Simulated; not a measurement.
**MgO (Periclase): given cell or relaxed cell?**

How far does the choice of cell move the gap? The case is MgO (Periclase).

Program: an electronic-structure code. Level of theory: PBE, HSE06 and G0W0, plane waves, PAW. Results are calculated unless marked as measured.

Report form: the programs' logs are mostly left out.

The database entry behind the starting cell differs from later determinations by our own check (about 0.1 % long), so it need not match the best structure at ambient conditions.

### 1. The starting structure

It takes space group Fm-3m (No. 225, cubic). The conventional cell has a = 4.217 Å, b = 4.217 Å, c = 4.217 Å, α = 90.00°, β = 90.00°, γ = 90.00°. Nearest to Mg lie 6 O at 2.11 Å. Nearest to O lie 6 Mg at 2.11 Å. Farther neighbours and most contacts between anions are not listed.

Structure file:

```cif
data_structure
_symmetry_space_group_name_H-M 'P 1'
_symmetry_Int_Tables_number 1
_cell_length_a 2.9819
_cell_length_b 2.9819
_cell_length_c 2.9819
_cell_angle_alpha 60.000
_cell_angle_beta 60.000
_cell_angle_gamma 60.000
_cell_volume 18.75
loop_
_atom_site_label
_atom_site_type_symbol
_atom_site_fract_x
_atom_site_fract_y
_atom_site_fract_z
_atom_site_occupancy
Mg1 Mg 0.00000 0.00000 0.00000 1
O2 O 0.50000 0.50000 0.50000 1
```

The cell and positions come from the Crystallography Open Database and are kept as given unless a step says otherwise. The default PAW set here is soft_2. Its files were made with PBE.

### 2. PBE bands at the given cell

Levels along a band path, at the cheap level, show where the edges lie and whether the meshes to come will hold them.

This step: DFT, PBE, plane waves, PAW.

input.yaml

```yaml
crystal:
  lattice:
    - [0.0, 2.1085, 2.1085]
    - [2.1085, 0.0, 2.1085]
    - [2.1085, 2.1085, 0.0]
  atoms:
    - { symbol: Mg, position: [0.0, 0.0, 0.0] }
    - { symbol: O, position: [0.5, 0.5, 0.5] }
kpoints:
  mp_grid: { grid: [10, 10, 10] }
  band_path:
    path:
      - [[0.0, 0.0, 0.0], [0.5, 0.0, 0.5], [0.625, 0.25, 0.625]]
      - [[0.375, 0.375, 0.75], [0.0, 0.0, 0.0], [0.5, 0.5, 0.5], [0.5, 0.25, 0.75], [0.5, 0.0, 0.5]]
    npoints: 10
hamiltonian:
  xc: pbe
scf:
  occupations: { method: fermi_dirac, width: 0.02 }
  n_extra_bands: 4
output:
  eigenvalues: true
  write_density: true
  write_potential: true
  elf: true
  volumetric_format: npy
```

The run is started by

```bash
> dft run input.yaml --threads 3 --pin off --max-ram 92160MiB --backend cuda --events-out ev --progress --plain --runs-dir out --devices 1 --max-vram 13GiB  # rebuilt from the run's record
```

Wall time 5 s (1 × NVIDIA H100 80GB HBM3 (shared by 6 runs) with 3 threads of AMD EPYC 7R13 (Zen 3), shared host); peak memory 0.87 GiB.

Numbers from this step:

* filled bands: 8
* gap: 4.709 eV
* valence top at: Γ
* conduction bottom at: Γ
* least direct gap: 4.709 eV

The gap is direct, at Γ.

### 3. The relaxed cell

Cell and ions were relaxed with PBE; that run is not shown. It left this cell:

It takes space group Fm-3m (No. 225, cubic). The conventional cell has a = 4.254 Å, b = 4.254 Å, c = 4.254 Å, α = 90.00°, β = 90.00°, γ = 90.00°. Nearest to Mg lie 6 O at 2.13 Å. Nearest to O lie 6 Mg at 2.13 Å. Farther neighbours and most contacts between anions are not listed.

### 4. PBE at the relaxed cell

The cell differs from the one that the last finished run ended in (a 2.982 → 3.008 Å, b 2.982 → 3.008 Å, c 2.982 → 3.008 Å).

input.yaml, the sections that differ from step 2:

```yaml
crystal:
  lattice:
    - [0.0, 2.1268563025, 2.1268563025]
    - [2.1268563025, 0.0, 2.1268563025]
    - [2.1268563025, 2.1268563025, 0.0]
  atoms:
    - { symbol: Mg, position: [0.0, 0.0, 0.0] }
    - { symbol: O, position: [0.5, 0.5, 0.5] }
output:
  eigenvalues: true
# kpoints, hamiltonian, scf: as in step 2
```

Wall time 3.8 s (1 × NVIDIA H100 80GB HBM3 (shared by 6 runs) with 3 threads); peak memory 0.87 GiB.

Numbers from this step:

```
gap                  : 4.461 eV
valence top at       : Γ
conduction bottom at : Γ
least direct gap     : 4.461 eV
```

The gap is direct, at Γ.

### 5. HSE06 at the relaxed cell

HSE06 mixes in a quarter of exact exchange at short range. Exchange couples all pairs of k points, which makes a full band path dear, so levels are read on the mesh and at chosen points.

This step: DFT, HSE06, plane waves, PAW.

input.yaml, the sections that differ from step 4:

```yaml
kpoints:
  mp_grid: { grid: [6, 6, 6] }
  band_path:
    path:
      - [0.0, 0.0, 0.0]
      - [0.5, 0.0, 0.5]
      - [0.625, 0.25, 0.625]
      - [0.375, 0.375, 0.75]
      - [0.5, 0.5, 0.5]
      - [0.5, 0.25, 0.75]
    npoints: 1
hamiltonian:
  xc: hse06
scf:
  occupations: { method: fixed }
  n_extra_bands: 4
# crystal, output: as in step 4
```

Elapsed: 7.2 s, on 1 × NVIDIA H100 80GB HBM3 (shared by 6 runs) with 3 threads; peak memory 1 GiB.

This step gave:

| Property | Result |
| --- | --- |
| gap | 6.174 eV |
| valence top at | Γ |
| conduction bottom at | Γ |
| least direct gap | 6.174 eV |

The gap stands +1.71 eV against PBE.

### 6. G0W0 at the relaxed cell

G0W0 replaces the xc potential by the self-energy, built once from these orbitals. Only a window of levels is corrected, while the sums run over the empty bands that the input names.

This step: G0W0 on PBE, plane waves, PAW.

input.yaml

```yaml
crystal:
  lattice:
    - [0.0, 2.1268563025, 2.1268563025]
    - [2.1268563025, 0.0, 2.1268563025]
    - [2.1268563025, 2.1268563025, 0.0]
  atoms:
    - { symbol: Mg, position: [0.0, 0.0, 0.0] }
    - { symbol: O, position: [0.5, 0.5, 0.5] }
kpoints:
  mp_grid: { grid: [6, 6, 6] }
hamiltonian:
  xc: pbe
scf:
  occupations: { method: fixed }
gw:
  n_empty_bands: 57
  ecut_chi: 120
  qp_bands: [v2, c2]
  qp_kpoints: band_edges
  screening: { model: contour_deformation }
```

Wall time 5.8 s (1 × NVIDIA H100 80GB HBM3 (shared by 6 runs) with 3 threads); peak memory 0.97 GiB.

This step gave:

```
bands summed                                 : 65
RPA ε∞ on this mesh (eigenvalues)            : 3.101, 3.101, 3.101
plane waves in the screening matrix          : 59
G0W0 gap on the mesh                         : 6.704 eV
k of the valence top                         : 0, 0, 0
k of the conduction bottom                   : 0, 0, 0
starting gap on the mesh                     : 4.461 eV
least direct G0W0 gap on the computed points : 6.704 eV
```

The gap on the mesh goes from 4.46 eV to 6.70 eV, a correction of +2.24 eV. Between the two edge states, bare exchange in place of the xc potential would open the gap by 10.15 eV, and correlation takes back 7.90 eV.

### 7. G0W0 at the given cell

input.yaml, the sections that differ from step 6:

```yaml
crystal:
  lattice:
    - [0.0, 2.1085, 2.1085]
    - [2.1085, 0.0, 2.1085]
    - [2.1085, 2.1085, 0.0]
  atoms:
    - { symbol: Mg, position: [0.0, 0.0, 0.0] }
    - { symbol: O, position: [0.5, 0.5, 0.5] }
gw:
  n_empty_bands: 55
  ecut_chi: 120
  qp_bands: [v2, c2]
  qp_kpoints: band_edges
  screening: { model: contour_deformation }
# kpoints, hamiltonian, scf: as in step 6
```

Run time: 8.1 s. Hardware: 1 × NVIDIA H100 80GB HBM3 (shared by 6 runs) with 3 threads; peak memory 0.96 GiB; 11 s of CPU time.

Numbers from this step:

| Item | Value |
| --- | --- |
| bands summed | 63 |
| RPA ε∞ on this mesh (eigenvalues) | 3.068, 3.068, 3.068 |
| plane waves in the screening matrix | 59 |
| G0W0 gap on the mesh | 7.016 eV |
| k of the valence top | 0, 0, 0 |
| k of the conduction bottom | 0, 0, 0 |
| starting gap on the mesh | 4.709 eV |
| least direct G0W0 gap on the computed points | 7.016 eV |

The gap on the mesh goes from 4.71 eV to 7.02 eV, a correction of +2.31 eV. Between the two edge states, bare exchange in place of the xc potential would open the gap by 10.26 eV, and correlation takes back 7.95 eV.

### 8. Together

G0W0 rows are gaps on the mesh, lowered by the amount that the mesh misses the start's edges, a rough step that assumes the same correction there.

```tsv
level	given cell (eV)	relaxed cell (eV)	change (eV)
PBE	4.71	4.46	−0.25
HSE06	-	6.17	-
G0W0@PBE	7.02	6.70	−0.31
```

### 9. Results

| Item | Value |
| --- | --- |
| volume change | +2.6 % |
| PBE, given cell | 4.71 eV |
| PBE, relaxed cell | 4.46 eV |
| HSE06, relaxed cell | 6.17 eV |
| G0W0@PBE, relaxed cell | 6.70 eV |
| G0W0@PBE, given cell | 7.02 eV |
| known limits | not at the basis limit |

Relaxation changes the volume by +2.6 % and the gap by −0.25 eV (PBE) and −0.31 eV (G0W0@PBE). Bands and cutoff are finite, so the gap is not at the basis limit. The miss can reach some tenths of an eV and take either sign; the mesh is an error of its own.

[Paths, hosts, dates, memory and timing lines, banners, echoed tables and standing remarks are left out of the program output.]

[Logs are printed without paths, hosts, clocks, repeated set-up lines and the standing remarks that a program may print on its own settings, such as how far it seeks lower states.]

[Runs of the session that timed out or met a known fault of the program may be left out.]

[Cells called generated may have been cut or substituted from an entry of the Crystallography Open Database or the Materials Project.]

[Hosts, paths, dates, database ids (printed as entryN), source tags and the programs' standing remarks are cut or masked in the printed files.]
